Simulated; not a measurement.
**A breaking trace: 2-atom Au bridge, between Au (111) faces with pyramids**

Aim: conductance and force as the electrodes are drawn apart.

The experiment to be reproduced. Chains of single gold atoms pulled in an STM with a force sensor at low temperature conduct close to 1 G0 and break at 1.5 ± 0.3 nN (Rubio-Bollinger et al., Phys. Rev. Lett. (2001), arXiv:cond-mat/0105277).

Main program and level: unnamed code; DFT PBE, plane waves, PAW; relaxation of a junction, electrodes held but for their tips, in the first sound run; inputs show where later runs differ.

### 1. The starting structure

The cell holds 64 atoms: 64 Au. Cell: a = 8.825 Å, b = 8.825 Å, c = 29.222 Å, α = 90.0°, β = 90.0°, γ = 60.0°. Electrodes: Au (111) 3x3 face with a four-atom pyramid; the apex atoms were set 7.942 Å apart. Regions: lower lead, 31 atoms (31 Au); bridge, 2 atoms (2 Au); upper lead, 31 atoms (31 Au). The structure is stacked along c, and the current runs across the ab planes.

### 2. Relaxing the junction, displacement 0 Å

The bridge and the electrodes' tips relax, while 54 atoms stay at the lead's spacing, so that the ends still repeat as a lead.

Contents of input.yaml:

```yaml
crystal:
  lattice:
    - [8.8246926292, 0.0, 0.0]
    - [4.4123463146, 7.6424079975, 0.0]
    - [0.0, 0.0, 29.221968648]
  atoms:
    - { symbol: Au, position: [0.722222222, 0.722222222, 0.0] }
    - { symbol: Au, position: [0.722222222, 0.055555556, 0.0] }
    - { symbol: Au, position: [0.722222222, 0.388888889, 0.0] }
    - { symbol: Au, position: [0.055555556, 0.722222222, 0.0] }
    - { symbol: Au, position: [0.055555556, 0.055555556, 0.0] }
    - { symbol: Au, position: [0.055555556, 0.388888889, 0.0] }
    - { symbol: Au, position: [0.388888889, 0.722222222, 0.0] }
    - { symbol: Au, position: [0.388888889, 0.055555556, 0.0] }
    - { symbol: Au, position: [0.388888889, 0.388888889, 0.0] }
    - { symbol: Au, position: [0.833333333, 0.833333333, 0.082190805] }
    - { symbol: Au, position: [0.833333333, 0.166666667, 0.082190805] }
    - { symbol: Au, position: [0.833333333, 0.5, 0.082190805] }
    - { symbol: Au, position: [0.166666667, 0.833333333, 0.082190805] }
    - { symbol: Au, position: [0.166666667, 0.166666667, 0.082190805] }
    - { symbol: Au, position: [0.166666667, 0.5, 0.082190805] }
    - { symbol: Au, position: [0.5, 0.833333333, 0.082190805] }
    - { symbol: Au, position: [0.5, 0.166666667, 0.082190805] }
    - { symbol: Au, position: [0.5, 0.5, 0.082190805] }
    - { symbol: Au, position: [0.944444444, 0.944444444, 0.16438161] }
    - { symbol: Au, position: [0.944444444, 0.277777778, 0.16438161] }
    - { symbol: Au, position: [0.944444444, 0.611111111, 0.16438161] }
    - { symbol: Au, position: [0.277777778, 0.944444444, 0.16438161] }
    - { symbol: Au, position: [0.277777778, 0.277777778, 0.16438161] }
    - { symbol: Au, position: [0.277777778, 0.611111111, 0.16438161] }
    - { symbol: Au, position: [0.611111111, 0.944444444, 0.16438161] }
    - { symbol: Au, position: [0.611111111, 0.277777778, 0.16438161] }
    - { symbol: Au, position: [0.611111111, 0.611111111, 0.16438161] }
    - { symbol: Au, position: [0.388888889, 0.388888889, 0.246572414] }
    - { symbol: Au, position: [0.722222222, 0.388888889, 0.246572414] }
    - { symbol: Au, position: [0.388888889, 0.722222222, 0.246572414] }
    - { symbol: Au, position: [0.5, 0.5, 0.323009863] }
    - { symbol: Au, position: [0.511331839, 0.5, 0.413606353] }
    - { symbol: Au, position: [0.488668161, 0.5, 0.504202843] }
    - { symbol: Au, position: [0.5, 0.5, 0.594799333] }
    - { symbol: Au, position: [0.611111111, 0.611111111, 0.671236781] }
    - { symbol: Au, position: [0.277777778, 0.611111111, 0.671236781] }
    - { symbol: Au, position: [0.611111111, 0.277777778, 0.671236781] }
    - { symbol: Au, position: [0.388888889, 0.388888889, 0.753427586] }
    - { symbol: Au, position: [0.388888889, 0.722222222, 0.753427586] }
    - { symbol: Au, position: [0.388888889, 0.055555556, 0.753427586] }
    - { symbol: Au, position: [0.722222222, 0.388888889, 0.753427586] }
    - { symbol: Au, position: [0.722222222, 0.722222222, 0.753427586] }
    - { symbol: Au, position: [0.722222222, 0.055555556, 0.753427586] }
    - { symbol: Au, position: [0.055555556, 0.388888889, 0.753427586] }
    - { symbol: Au, position: [0.055555556, 0.722222222, 0.753427586] }
    - { symbol: Au, position: [0.055555556, 0.055555556, 0.753427586] }
    - { symbol: Au, position: [0.5, 0.5, 0.83561839] }
    - { symbol: Au, position: [0.5, 0.833333333, 0.83561839] }
    - { symbol: Au, position: [0.5, 0.166666667, 0.83561839] }
    - { symbol: Au, position: [0.833333333, 0.5, 0.83561839] }
    - { symbol: Au, position: [0.833333333, 0.833333333, 0.83561839] }
    - { symbol: Au, position: [0.833333333, 0.166666667, 0.83561839] }
    - { symbol: Au, position: [0.166666667, 0.5, 0.83561839] }
    - { symbol: Au, position: [0.166666667, 0.833333333, 0.83561839] }
    - { symbol: Au, position: [0.166666667, 0.166666667, 0.83561839] }
    - { symbol: Au, position: [0.611111111, 0.611111111, 0.917809195] }
    - { symbol: Au, position: [0.611111111, 0.944444444, 0.917809195] }
    - { symbol: Au, position: [0.611111111, 0.277777778, 0.917809195] }
    - { symbol: Au, position: [0.944444444, 0.611111111, 0.917809195] }
    - { symbol: Au, position: [0.944444444, 0.944444444, 0.917809195] }
    - { symbol: Au, position: [0.944444444, 0.277777778, 0.917809195] }
    - { symbol: Au, position: [0.277777778, 0.611111111, 0.917809195] }
    - { symbol: Au, position: [0.277777778, 0.944444444, 0.917809195] }
    - { symbol: Au, position: [0.277777778, 0.277777778, 0.917809195] }
kpoints:
  mp_grid: { grid: [2, 2, 1] }
scf:
  occupations: { method: fermi_dirac, width: 0.1 }
hamiltonian:
  xc: pbe
relax:
  constraints:
    - { sites: [0, 1, 2, 3, 4, 5, 6, 7, 8, 9, 10, 11, 12, 13, 14, 15, 16, 17, 18, 19, 20, 21, 22, 23, 24, 25, 26, 37, 38, 39, 40, 41, 42, 43, 44, 45, 46, 47, 48, 49, 50, 51, 52, 53, 54, 55, 56, 57, 58, 59, 60, 61, 62, 63] }
  f_tol: 0.05
  max_steps: 45
```

On the command line:

```bash
dft run input.yaml --threads 16 --pin off --max-ram 61440MiB --backend cuda --events-out ev --progress --plain --runs-dir out --max-vram 78GiB
```

Planned after this: the open system, displacement 0 Å; relaxing the junction, displacement 0.3 Å; transmission, displacement 0.3 Å; relaxing the junction, displacement 0.6 Å; transmission, displacement 0.6 Å; relaxing the junction, displacement 0.9 Å; the open system, displacement 0.9 Å; relaxing the junction, displacement 1.2 Å; transmission between the leads, displacement 1.2 Å; relaxation of the scattering region, displacement 1.5 Å; the open system, displacement 1.5 Å; relaxing the junction, displacement 1.9 Å; transmission between the leads, displacement 1.9 Å; relaxing the junction, box 31.6 Å, displacement 2.4 Å; the series together; transmission, box 31.6 Å, displacement 2.4 Å.

Before running: what should come out for the conductance at 0 Å; conductance at 1.5 Å; and largest mean force between two steps, from the relaxed energies?

The computed largest force of 1.7 nN stands against 1.5 ± 0.3 nN measured, within the range given. Along the trace the conductance goes from 0.921 G₀ to 0.0299 G₀. The mean force, from the relaxations' energies at zero smearing, peaks at 1.68 nN between 0.3 and 0.6 Å and falls to 0.01 nN by the last step, so the contact gives way after its peak. From the first step to the last, the distance that grows most is that between two atoms of the bridge, along the axis, from 2.76 to 5.88 Å.

| Item | Value |
| --- | --- |
| conductance at 0 Å | 0.921 G₀ |
| conductance at 0.3 Å | 0.914 G₀ |
| conductance at 0.6 Å | 0.881 G₀ |
| conductance at 1.5 Å | 0.0299 G₀ |
| largest mean force between two steps, from the relaxed energies | 1.68 nN |

Only 10 atoms are free. On the relaxations' thin mesh such forces are good to some tenths of a nN. Each step is relaxed from the one before without thermal motion; a real trace also samples thermal rearrangements. Transport is coherent and elastic here: the atoms are frozen, so scattering by vibrations plays no part. The free region is short: held atoms still bear up to 0.6 eV/Å after a relaxation. Spin-orbit coupling is left out, which matters for the bands of heavy atoms. In 4 runs the program finds the step of the lead's Hamiltonian too large, so longer leads may change the transmission. One term of the program's error estimate for a conductance, of a junction or of the perfect wire, reaches 133 % in this session.

Measured cost of this study's runs, whether or not they are used above (PBE, Au, 64 atoms, cutoff 420 eV), all on 1 × NVIDIA GB200 (shared by up to 2 runs) with 16 threads of Arm Neoverse V2, shared host:

| run | k-mesh | runs | wall time |
| --- | --- | --- | --- |
| relaxation of atoms | 2×2×1 | 8 | 4.4 to 13 s each |
| SCF and transmission | 4×4×1 | 4 | 2 to 2.4 min each |
| SCF and transmission (stopped at its time limit) | 4×4×1 | 4 | 74 s to 5.5 min each |

[Logs are printed without paths, hosts, clocks, repeated set-up lines and the standing remarks that a program may print on its own settings, such as how far it seeks lower states.]

[Hosts, paths, dates, database ids (printed as entryN), source tags and the programs' standing remarks are cut or masked in the printed files.]
